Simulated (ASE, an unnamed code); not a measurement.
# Zinc-blende MnS, size series (64 atoms): cost and accuracy of settings

One fixed geometry of zinc-blende MnS, size series (64 atoms) is solved on a ladder of settings. A setting counts as converged where the r.m.s. difference of forces stays under 1 % of the r.m.s. force.

Method: Kohn-Sham DFT, PBE, PAW (set soft_2), plane waves, in the unnamed code.

### 1. Starting point

The cell holds 64 atoms: 32 Mn and 32 S. Its edges and angles: a = 11.200 Å, b = 11.200 Å, c = 11.200 Å, α = 90.0°, β = 90.0°, γ = 90.0°. It derives from MnS (zinc-blende), repeated 2×2×2. Zinc-blende MnS (a = 5.6 Å), 2 x 2 x 2 conventional cells; every coordinate displaced by a Gaussian of 0.05 Å.

What the set-up can't give: Without a Hubbard term or exact exchange, open shells on Mn are likely too delocalised. Sampling is at Γ alone, for a cell whose shortest periodic width is 11 Å.

### 2. Plane-wave single point

This run is the reference for what follows, at a cutoff of 420 eV.

Input file input.yaml:

```yaml
crystal:
  lattice:
    - [11.2, 0.0, 0.0]
    - [0.0, 11.2, 0.0]
    - [0.0, 0.0, 11.2]
  atoms:
    - { symbol: Mn, position: [0.00235, 0.99964, 0.99864], spin: 4.5 }
    - { symbol: S, position: [0.12951, 0.12713, 0.1255] }
    - { symbol: Mn, position: [0.99805, 0.24713, 0.25229], spin: 4.5 }
    - { symbol: S, position: [0.12676, 0.37593, 0.38079] }
    - { symbol: Mn, position: [0.2476, 0.99682, 0.24564], spin: 4.5 }
    - { symbol: S, position: [0.37414, 0.12363, 0.37869] }
    - { symbol: Mn, position: [0.25234, 0.24884, 0.00693], spin: 4.5 }
    - { symbol: S, position: [0.36785, 0.37951, 0.12542] }
    - { symbol: Mn, position: [0.99633, 0.0085, 0.50779], spin: 4.5 }
    - { symbol: S, position: [0.1243, 0.13181, 0.62809] }
    - { symbol: Mn, position: [0.99382, 0.24597, 0.74421], spin: 4.5 }
    - { symbol: S, position: [0.12936, 0.37234, 0.87837] }
    - { symbol: Mn, position: [0.25154, 0.00229, 0.74849], spin: 4.5 }
    - { symbol: S, position: [0.38188, 0.12709, 0.87795] }
    - { symbol: Mn, position: [0.25506, 0.2523, 0.49995], spin: 4.5 }
    - { symbol: S, position: [0.37748, 0.37131, 0.62388] }
    - { symbol: Mn, position: [0.00906, 0.50287, 0.99948], spin: 4.5 }
    - { symbol: S, position: [0.12139, 0.62096, 0.13102] }
    - { symbol: Mn, position: [0.99355, 0.74485, 0.25362], spin: 4.5 }
    - { symbol: S, position: [0.1267, 0.86076, 0.37013] }
    - { symbol: Mn, position: [0.24819, 0.49426, 0.25245], spin: 4.5 }
    - { symbol: S, position: [0.37212, 0.6214, 0.37236] }
    - { symbol: Mn, position: [0.2506, 0.74674, 0.00025], spin: 4.5 }
    - { symbol: S, position: [0.37293, 0.87104, 0.12534] }
    - { symbol: Mn, position: [0.99917, 0.49896, 0.49883], spin: 4.5 }
    - { symbol: S, position: [0.13019, 0.62298, 0.63379] }
    - { symbol: Mn, position: [0.99862, 0.74748, 0.75224], spin: 4.5 }
    - { symbol: S, position: [0.11864, 0.88386, 0.87348] }
    - { symbol: Mn, position: [0.25345, 0.50263, 0.74454], spin: 4.5 }
    - { symbol: S, position: [0.37849, 0.62433, 0.87535] }
    - { symbol: Mn, position: [0.24073, 0.75129, 0.50136], spin: 4.5 }
    - { symbol: S, position: [0.37401, 0.87916, 0.62581] }
    - { symbol: Mn, position: [0.5016, 0.00262, 0.9991], spin: 4.5 }
    - { symbol: S, position: [0.62212, 0.1325, 0.12837] }
    - { symbol: Mn, position: [0.50064, 0.24696, 0.25303], spin: 4.5 }
    - { symbol: S, position: [0.62645, 0.37729, 0.38045] }
    - { symbol: Mn, position: [0.75599, 0.99717, 0.25033], spin: 4.5 }
    - { symbol: S, position: [0.87608, 0.13221, 0.37408] }
    - { symbol: Mn, position: [0.74733, 0.24791, 0.00027], spin: 4.5 }
    - { symbol: S, position: [0.87125, 0.37473, 0.13015] }
    - { symbol: Mn, position: [0.49527, 0.99518, 0.50393], spin: 4.5 }
    - { symbol: S, position: [0.61738, 0.12379, 0.62842] }
    - { symbol: Mn, position: [0.50583, 0.25173, 0.75805], spin: 4.5 }
    - { symbol: S, position: [0.62984, 0.36944, 0.87113] }
    - { symbol: Mn, position: [0.74763, 0.99296, 0.75084], spin: 4.5 }
    - { symbol: S, position: [0.87528, 0.12164, 0.87747] }
    - { symbol: Mn, position: [0.74802, 0.2522, 0.50034], spin: 4.5 }
    - { symbol: S, position: [0.8808, 0.37023, 0.61973] }
    - { symbol: Mn, position: [0.49607, 0.49333, 0.99982], spin: 4.5 }
    - { symbol: S, position: [0.62435, 0.62119, 0.12444] }
    - { symbol: Mn, position: [0.50559, 0.75311, 0.24608], spin: 4.5 }
    - { symbol: S, position: [0.62722, 0.87257, 0.37006] }
    - { symbol: Mn, position: [0.74918, 0.50066, 0.24602], spin: 4.5 }
    - { symbol: S, position: [0.87719, 0.62226, 0.38279] }
    - { symbol: Mn, position: [0.75692, 0.74728, 0.99493], spin: 4.5 }
    - { symbol: S, position: [0.87768, 0.87949, 0.12477] }
    - { symbol: Mn, position: [0.50282, 0.49394, 0.5022], spin: 4.5 }
    - { symbol: S, position: [0.62734, 0.61794, 0.62712] }
    - { symbol: Mn, position: [0.50676, 0.74321, 0.75003], spin: 4.5 }
    - { symbol: S, position: [0.62823, 0.87484, 0.8751] }
    - { symbol: Mn, position: [0.75067, 0.50141, 0.74959], spin: 4.5 }
    - { symbol: S, position: [0.88058, 0.62361, 0.87196] }
    - { symbol: Mn, position: [0.74903, 0.75061, 0.50096], spin: 4.5 }
    - { symbol: S, position: [0.88264, 0.8743, 0.62711] }
magnetization:
  spin_polarized: true
kpoints:
  mp_grid: { grid: [1, 1, 1] }
hamiltonian:
  xc: pbe
scf:
  occupations: { method: fermi_dirac, width: 0.025 }
  lower_state_search: "off"
output:
  forces: true
  stress: true
  populations: intrinsic
  dos:
    method: { smearing: { sigma: 0.15 } }
    de: 0.1
    projected: { site_lists: { Mn: [Mn], S: [S] } }
  eigenvalues: true
  write_density: true
  write_potential: true
  volumetric_format: npy
```

The run is started by

```sh
dft run input.yaml --threads 4 --pin off --max-ram 8192MiB --backend cpu --events-out ev --progress --plain --runs-dir out
```

Numbers of over 12 decimals in the logs are rounded to 6 here.

What it wrote:

```text
Engine: dft, x86_64-unknown-linux-gnu
Pseudopotentials: kind: paw
Pseudopotential: Mn, paw, valence charge 15, recommended cutoff 420 eV (normal), Mn.paw
Pseudopotential: S, paw, valence charge 6, recommended cutoff 420 eV (normal), S.paw
[... 5 lines on functional and potentials left out ...]
Crystal: 64 atoms, lattice volume = 1404.928 Å³
Basis set: ecut = 420 eV, 27609 PW (Γ), exchange–correlation on 150×150×150 points (8 copies of the dense FFT grid, shifted against one another)
Bands: 490, of which v1, the nominal top of the filled ones, is band 336 counted from 1 (335 counted from 0)
Symmetry: 1 space group operations
Space group: P1 (ITA 1), of the structure as read, at distance tolerance 1.1e-4 Å
Magnetic group: BNS 1.1 (UNI 1), of the structure as read, at distance tolerance 1.1e-4 Å
k-points: 1
[... 5 lines on functional and potentials left out ...]
Initial density: superposition of atomic densities (chi_scale 0.1, normalization cell, long waves kept (reshape's long-wave potential 0.04 eV rms))
Starting moments: Σ|m| = 144 μB on 32 of 64 sites
Initial wavefunctions: pseudopotential atomic-orbital guess
Functional: x = pbe(κ = 0.804, μ = 0.219515), c = pbe(β = 0.066725)
SCF iter   1: F=—  HF=-153688.324247 eV  |F-HF|=—  |Δ(HF+E_count)|=         —  Δρ=7.42e-2 (↑5.07e-2 ↓7.42e-2)  dr2=2.28e2  dr2_m=2.88e0  M=131.234 μB ∫|m|=131.592 μB  β_m=0.30  ethr=3.10e-3  ⟨swp⟩=5.5  Hψ=3356  notcnv=0  defer=78
preconditioner: auto → Kerker (q_TF=auto, 2.413 Å⁻¹)  [metal: Δε(μ)=0.004 eV  Ē_g=7.916 eV  σ=0.025 eV  W_gap=0.04  n_scr=340 (ndim 8)  ℏωp=20.2 eV  f_vac=0.000  D(μ)=175.16/eV (n_scr^D=2516)]
spin=Collinear: Kerker preconditioning applied to the charge; magnetization (m = ρ↑ − ρ↓) channel mixes plain (no charge-response kernel on spin).
SCF iter   2: F=—  HF=-153660.224167 eV  |F-HF|=—  |Δ(HF+E_count)|=    2.81e1  Δρ=1.90e-2 (↑1.90e-2 ↓1.54e-2)  dr2=1.48e1  dr2_m=1.44e0  M=154.000 μB ∫|m|=154.001 μB  β_m=0.30  ethr=3.10e-3  ⟨swp⟩=3.0  Hψ=2013  notcnv=0  defer=151
Mixer restart at iter 2: flushing history
spin-set hold released at iteration 2 (the charge has settled, or the pull on large starting moments outlasts its swing): the magnetisation degrees of freedom join the quasi-Newton model from the next iteration; the mixer history was flushed
SCF iter   3: F=—  HF=-153658.807160 eV  |F-HF|=—  |Δ(HF+E_count)|=    1.42e0  Δρ=1.30e-2 (↑1.30e-2 ↓1.09e-2)  dr2=7.57e0  dr2_m=6.44e-1  M=154.000 μB ∫|m|=154.001 μB  β_m=0.58  ethr=2.20e-3  ⟨swp⟩=2.5  Hψ=1285  notcnv=0  defer=148
SCF iter   4: F=—  HF=-153658.171497 eV  |F-HF|=—  |Δ(HF+E_count)|=   6.36e-1  Δρ=9.98e-3 (↑7.92e-3 ↓9.98e-3)  dr2=6.39e0  dr2_m=7.59e-2  M=154.000 μB ∫|m|=154.001 μB  β_m=0.52  ethr=1.13e-3  ⟨swp⟩=4.0  Hψ=2329  notcnv=0  defer=148
SCF iter   5: F=—  HF=-153657.683148 eV  |F-HF|=—  |Δ(HF+E_count)|=   4.88e-1  Δρ=2.90e-3 (↑2.90e-3 ↓2.55e-3)  dr2=5.08e-1  dr2_m=1.44e-2  M=154.000 μB ∫|m|=154.001 μB  β_m=0.70  ethr=9.51e-4  ⟨swp⟩=4.0  Hψ=2022  notcnv=0  defer=148
SCF iter   6: F=—  HF=-153657.830170 eV  |F-HF|=—  |Δ(HF+E_count)|=   1.47e-1  Δρ=3.17e-3 (↑3.17e-3 ↓2.62e-3)  dr2=4.72e-1  dr2_m=8.55e-3  M=154.000 μB ∫|m|=154.001 μB  β_m=0.61  ethr=7.56e-5  ⟨swp⟩=4.0  Hψ=1905  notcnv=0  defer=147
SCF iter   7: F=—  HF=-153657.821401 eV  |F-HF|=—  |Δ(HF+E_count)|=   8.77e-3  Δρ=6.56e-4 (↑5.95e-4 ↓6.56e-4)  dr2=3.35e-2  dr2_m=4.85e-4  M=154.000 μB ∫|m|=154.001 μB  β_m=0.70  ethr=7.03e-5  ⟨swp⟩=4.0  Hψ=1629  notcnv=0  defer=147
SCF iter   8: F=—  HF=-153657.851348 eV  |F-HF|=—  |Δ(HF+E_count)|=   2.99e-2  Δρ=6.62e-4 (↑5.74e-4 ↓6.62e-4)  dr2=2.59e-2  dr2_m=3.56e-4  M=154.000 μB ∫|m|=154.001 μB  β_m=0.69  ethr=4.99e-6  ⟨swp⟩=2.0  Hψ=1814  notcnv=0  defer=147
SCF iter   9: F=—  HF=-153657.859495 eV  |F-HF|=—  |Δ(HF+E_count)|=   8.15e-3  Δρ=3.07e-4 (↑2.83e-4 ↓3.07e-4)  dr2=7.67e-3  dr2_m=8.17e-5  M=154.000 μB ∫|m|=154.001 μB  β_m=0.67  ethr=3.86e-6  ⟨swp⟩=2.5  Hψ=1535  notcnv=0  defer=147
[...]
SCF iter  12: F=—  HF=-153657.862615 eV  |F-HF|=—  |Δ(HF+E_count)|=   2.84e-4  Δρ=8.54e-5 (↑8.54e-5 ↓7.90e-5)  dr2=4.96e-4  dr2_m=7.01e-6  M=154.000 μB ∫|m|=154.001 μB  β_m=0.62  ethr=3.86e-8  ⟨swp⟩=2.0  Hψ=1461  notcnv=0  defer=147
SCF iter  13: F=—  HF=-153657.862559 eV  |F-HF|=—  |Δ(HF+E_count)|=   5.60e-5  Δρ=3.49e-5 (↑3.49e-5 ↓3.21e-5)  dr2=1.02e-4  dr2_m=6.82e-7  M=154.000 μB ∫|m|=154.001 μB  β_m=0.56  ethr=3.86e-8  ⟨swp⟩=2.0  Hψ=1447  notcnv=0  defer=147
SCF iter  14: F=—  HF=-153657.862487 eV  |F-HF|=—  |Δ(HF+E_count)|=   7.29e-5  Δρ=1.80e-5 (↑1.42e-5 ↓1.80e-5)  dr2=4.85e-5  dr2_m=4.86e-7  M=154.000 μB ∫|m|=154.001 μB  β_m=0.62  ethr=1.52e-8  ⟨swp⟩=2.0  Hψ=1325  notcnv=0  defer=147
SCF iter  15: F=—  HF=-153657.860199 eV  |F-HF|=—  |Δ(HF+E_count)|=   2.29e-3  Δρ=1.31e-5 (↑1.31e-5 ↓1.01e-5)  dr2=1.60e-5  dr2_m=2.53e-7  M=154.000 μB ∫|m|=154.001 μB  β_m=0.66  ethr=7.21e-9  ⟨swp⟩=1.5  Hψ=908  notcnv=0  defer=147
SCF iter  16: F=—  HF=-153657.860201 eV  |F-HF|=—  |Δ(HF+E_count)|=   1.98e-6  Δρ=1.42e-5 (↑1.35e-5 ↓1.42e-5)  dr2=1.46e-5  dr2_m=1.88e-7  M=154.000 μB ∫|m|=154.001 μB  β_m=0.52  ethr=2.39e-9  ⟨swp⟩=2.0  Hψ=1429  notcnv=0  defer=147
SCF iter  17: F=—  HF=-153657.860201 eV  |F-HF|=—  |Δ(HF+E_count)|=   7.66e-7  Δρ=3.88e-6 (↑3.52e-6 ↓3.88e-6)  dr2=1.00e-6  dr2_m=8.57e-8  M=154.000 μB ∫|m|=154.001 μB  β_m=0.66  ethr=2.18e-9  ⟨swp⟩=2.0  Hψ=996  notcnv=0  defer=147
SCF iter  18: F=—  HF=-153657.860201 eV  |F-HF|=—  |Δ(HF+E_count)|=   2.55e-7  Δρ=3.99e-6 (↑2.88e-6 ↓3.99e-6)  dr2=8.95e-7  dr2_m=3.00e-8  M=154.000 μB ∫|m|=154.001 μB  β_m=0.63  ethr=1.49e-10  ⟨swp⟩=2.0  Hψ=1403  notcnv=0  defer=147
SCF iter  19: F=—  HF=-153657.860201 eV  |F-HF|=—  |Δ(HF+E_count)|=   6.90e-8  Δρ=2.93e-6 (↑2.03e-6 ↓2.93e-6)  dr2=5.69e-7  dr2_m=1.55e-8  M=154.000 μB ∫|m|=154.001 μB  β_m=0.55  ethr=1.33e-10  ⟨swp⟩=2.0  Hψ=1516  notcnv=0  defer=147
SCF iter  20: F=—  HF=-153657.860201 eV  |F-HF|=—  |Δ(HF+E_count)|=   1.13e-8  Δρ=9.13e-7 (↑7.86e-7 ↓9.13e-7)  dr2=1.48e-7  dr2_m=1.67e-9  M=154.000 μB ∫|m|=154.001 μB  β_m=0.62  ethr=8.46e-11  ⟨swp⟩=2.0  Hψ=1062  notcnv=0  defer=147
SCF iter  21: F=-153657.860201 eV  HF=-153657.860201 eV  |F-HF|=3.93e-8  |Δ(HF+E_count)|=   1.83e-9  Δρ=8.06e-7 (↑5.95e-7 ↓8.06e-7)  dr2=5.87e-8  dr2_m=1.71e-9  M=154.000 μB ∫|m|=154.001 μB  ethr=1.49e-11  ⟨swp⟩=15.0  Hψ=6488  notcnv=0
SCF 1 converged in 21 iterations: F = -153657.860201 eV  dr2 = 5.87e-8
  greatest PAW one-centre occupation: 1.003 electrons in one spin orbital (limit 2), on the Mn atom at site 8 (counted from 0), in its partial waves of l = 1
SCF converged after 21 iterations
Magnetization: 154.0000 μB (413.0000 up, 259.0000 down)
Absolute magnetization: 154.0002 μB (∫|ρ↑−ρ↓|, with the PAW one-centre terms)
Spin contamination: 0.7808 ħ² per cell (⟨S²⟩ above its minimum at these occupations)
Per-site moments (μB) at R_I (Å): [(3.976351, 0.953483), (0.098675, 0.968652), (4.024093, 0.957088), (0.104967, 0.982425), (4.101013, 0.983958), (0.105973, [...]
Free energy (F): -153657.860201 eV
Harris-Foulkes:  -153657.860201 eV  (|F-HF|=3.93e-8)
Internal energy: -153657.729272 eV  (E = F + TS)
E sigma→0 (E₀):  -153657.794736 eV
Entropy (-TS):   -0.130929 eV (-2.046 meV/atom)
Fermi energy:    7.418385 eV
--- Per-component energies (eV) ---
  E_band       = -11411.148358
  E_kinetic    = 12981.150909
  E_local      = -89623.548258  (includes V_loc(G=0)·N_el)
  E_nonlocal   = 8949.636774
  E_hartree    = 36802.722598
  E_xc         = -6654.373518
  E_vxc        = -7330.229382  (∫ρ·V_xc dr)
  E_paw        = -61002.235802  (= ΣΔE_a)
  E_vpaw       = -9993.602676  (= ΣTr[D̂ρ^β])
  E_aug_tail   = -0.000255  (compensation charges beyond the density's cutoff)
  E_ewald      = -55111.081722
  E_smearing   = -0.130929  (= −TS)
  E_closure    = 0.000000  (closes the sum)
  Σ components = -153657.860201   (vs F -153657.860201, Δ=0.00e0)
--- Forces (eV/Å), atoms counted from 1 ---
  atom   1  Mn    -0.14976075     0.41690768     0.36247419
  atom   2  S     -0.47834320    -0.19992744     0.13499711
  atom   3  Mn     0.40642797     0.47971259    -0.28697419
  atom   4  S     -0.17764881    -0.28726444    -0.25818009
  atom   5  Mn     0.09533644    -0.04155917     0.41086439
  atom   6  S     -0.06527662    -0.20308147    -0.32535591
  atom   7  Mn     0.04025544     0.03890034    -0.54551936
  atom   8  S      0.62338233    -0.46103700     0.20901016
  atom   9  Mn     0.29372173    -0.24460561    -0.45431248
  atom  10  S      0.43688878    -0.33205998    -0.31018069
  atom  11  Mn     0.19215584     0.20800832     0.79643350
  atom  12  S     -0.10826362    -0.02511701    -0.39677273
  atom  13  Mn    -0.03723125     0.21776774     0.24462087
  atom  14  S     -0.53618412    -0.01736742    -0.07288187
[...]
atom  63  Mn     0.10061058     0.00062647     0.17655989
  atom  64  S     -0.54459170    -0.04873849    -0.16800050
  max |Σ_I F_I| component: 8.47e-6 eV/Å
--- Stress (GPa, compression-positive) ---
        0.370290      -0.250829      -0.189436
       -0.250829       0.344553      -0.168725
       -0.189436      -0.168725       0.394384
  P = ⅓ Tr σ = 0.3697 GPa (3.697 kbar)
--- Band table (eV) ---
  k-point 0 ↑: bands = ["-74.6050", "-74.5436", "-74.5214", "-74.5180", [... 474 levels ...], "13.5345", "13.5963", "13.6259", "13.6455", "13.6592", "13.6639", "13.6964", "13.7012", "13.7138", "13.7263", "13.7374", "13.7505"]
  k-point 0 ↓: bands = ["-69.9174", "-69.8821", "-69.8711", "-69.8689", [... 474 levels ...], "14.5991", "14.6223", "14.6388", "14.6586", "14.6643", "14.6825", "14.6985", "14.7114", "14.7213", "14.7433", "14.7605", "14.8173"]
--- intrinsic populations: 64 sites ---
  site symbol       q [e]    m [muB]
     0     Mn     14.0499     4.4607
     1      S      6.9552     0.2983
     2     Mn     14.0290     4.5094
[...]
63      S      6.9671     0.3051
  spilling = -0.000000 (of n_electrons = 672.000000)
```

Elapsed: 41 s, on 4 threads of Intel Xeon Platinum 8559C (Emerald Rapids), shared host; peak memory 3.6 GiB.

Numbers from this run:

```yaml
free_energy: -153657.8602 eV
free_energy_per_atom: -2400.9041 eV/atom
scf_cycles: 21
pressure: 0.3697 GPa
r_m_s_force_component: 0.35 eV/Å
longest_force: 1.245 eV/Å
fermi_energy: 7.418 eV
levels_partly_filled_by_over_2_per_cent: 9
total_moment: 154 μB
absolute_moment: 154 μB
```

The r.m.s. force component of 0.35 eV/Å and the pressure of 0.37 GPa set the scale for the differences below.

### 3. Dispersion D3(BJ)+ATM

Semilocal functionals miss long-range dispersion, so a term for it is added. Such a term doesn't depend on the density, so the levels stay.

This step: Kohn-Sham DFT, PBE+D3(BJ) with three-body term, PAW (set soft_2), plane waves (unnamed code).

Edit input.yaml of step 2 so:

```diff
@@ -13,2 +13,3 @@
   xc: pbe
+  dispersion: d3bjatm
 scf:
@@ -25,4 +26 @@
   eigenvalues: true
-  write_density: true
-  write_potential: true
-  volumetric_format: npy
```

What it wrote:

```text
[...]
Crystal: 64 atoms, lattice volume = 1404.928 Å³
Basis set: ecut = 420 eV, 27609 PW (Γ), exchange–correlation on 150×150×150 points (8 copies of the dense FFT grid, shifted against one another)
Bands: 490, of which v1, the nominal top of the filled ones, is band 336 counted from 1 (335 counted from 0)
Symmetry: 1 space group operations
[...]
k-points: 1
[...]
Starting moments: Σ|m| = 144 μB on 32 of 64 sites
[...]
SCF iter   1: F=—  HF=-153708.065158 eV  |F-HF|=—  |Δ(HF+E_count)|=         —  Δρ=7.42e-2 (↑5.07e-2 ↓7.42e-2)  dr2=2.28e2  dr2_m=2.88e0  M=131.234 μB ∫|m|=131.592 μB  β_m=0.30  ethr=3.10e-3  ⟨swp⟩=5.5  Hψ=3356  notcnv=0  defer=78
[...]
SCF iter   4: F=—  HF=-153677.912407 eV  |F-HF|=—  |Δ(HF+E_count)|=   6.36e-1  Δρ=9.98e-3 (↑7.92e-3 ↓9.98e-3)  dr2=6.39e0  dr2_m=7.59e-2  M=154.000 μB ∫|m|=154.001 μB  β_m=0.52  ethr=1.13e-3  ⟨swp⟩=4.0  Hψ=2329  notcnv=0  defer=148
[...]
SCF iter  20: F=—  HF=-153677.601111 eV  |F-HF|=—  |Δ(HF+E_count)|=   1.12e-8  Δρ=9.13e-7 (↑7.86e-7 ↓9.13e-7)  dr2=1.48e-7  dr2_m=1.67e-9  M=154.000 μB ∫|m|=154.001 μB  β_m=0.62  ethr=8.46e-11  ⟨swp⟩=2.0  Hψ=1062  notcnv=0  defer=147
SCF iter  21: F=-153677.601111 eV  HF=-153677.601111 eV  |F-HF|=3.97e-8  |Δ(HF+E_count)|=   1.95e-9  Δρ=8.06e-7 (↑5.97e-7 ↓8.06e-7)  dr2=5.91e-8  dr2_m=1.71e-9  M=154.000 μB ∫|m|=154.001 μB  ethr=1.49e-11  ⟨swp⟩=11.5  Hψ=4107  notcnv=0
SCF 1 converged in 21 iterations: F = -153677.601111 eV  dr2 = 5.91e-8
[...]
SCF converged after 21 iterations
Magnetization: 154.0000 μB (413.0000 up, 259.0000 down)
Absolute magnetization: 154.0002 μB (∫|ρ↑−ρ↓|, with the PAW one-centre terms)
[...]
Per-site moments (μB) at R_I (Å): [(3.976351, 0.953483), (0.098675, 0.968652), (4.024093, 0.957088), (0.104967, 0.982425), (4.101013, 0.983958), [...]
Free energy (F): -153677.601111 eV
[...]
Internal energy: -153677.470183 eV  (E = F + TS)
E sigma→0 (E₀):  -153677.535647 eV
Entropy (-TS):   -0.130929 eV (-2.046 meV/atom)
Fermi energy:    7.418385 eV
[...]
Σ components = -153677.601111   (vs F -153677.601111, Δ=0.00e0)
--- Forces (eV/Å), atoms counted from 1 ---
  atom   1  Mn    -0.15036053     0.41606618     0.36066985
  atom   2  S     -0.47791551    -0.19793098     0.13491708
  atom   3  Mn     0.40700220     0.48263973    -0.28637772
  atom   4  S     -0.17848570    -0.28622797    -0.25727619
[...]
atom  64  S     -0.54268563    -0.05032150    -0.16603902
  max |Σ_I F_I| component: 9.00e-6 eV/Å
--- Stress (GPa, compression-positive) ---
       -1.995462      -0.251972      -0.190109
       -0.251972      -2.020997      -0.169287
       -0.190109      -0.169287      -1.971290
  P = ⅓ Tr σ = -1.9959 GPa (-19.959 kbar)
--- Band table (eV) ---
[...]
--- intrinsic populations: 64 sites ---
  site symbol       q [e]    m [muB]
     0     Mn     14.0499     4.4607
     1      S      6.9552     0.2983
     2     Mn     14.0290     4.5094
[...]
63      S      6.9671     0.3051
  spilling = 0.000000 (of n_electrons = 672.000000)
```

Elapsed: 39 s, on 4 threads; peak memory 3.6 GiB.

Forces differ from the reference by 1.3 meV/Å r.m.s., 0.37 % of their size; the pressure by -2.4 GPa.

(Part 1 of 3 ends here.)

[Logs are printed without paths, hosts, clocks, repeated set-up lines and the standing remarks that a program may print on its own settings, such as how far it seeks lower states.]

[Hosts, paths, dates, database ids (printed as entryN), source tags and the programs' standing remarks are cut or masked in the printed files.]
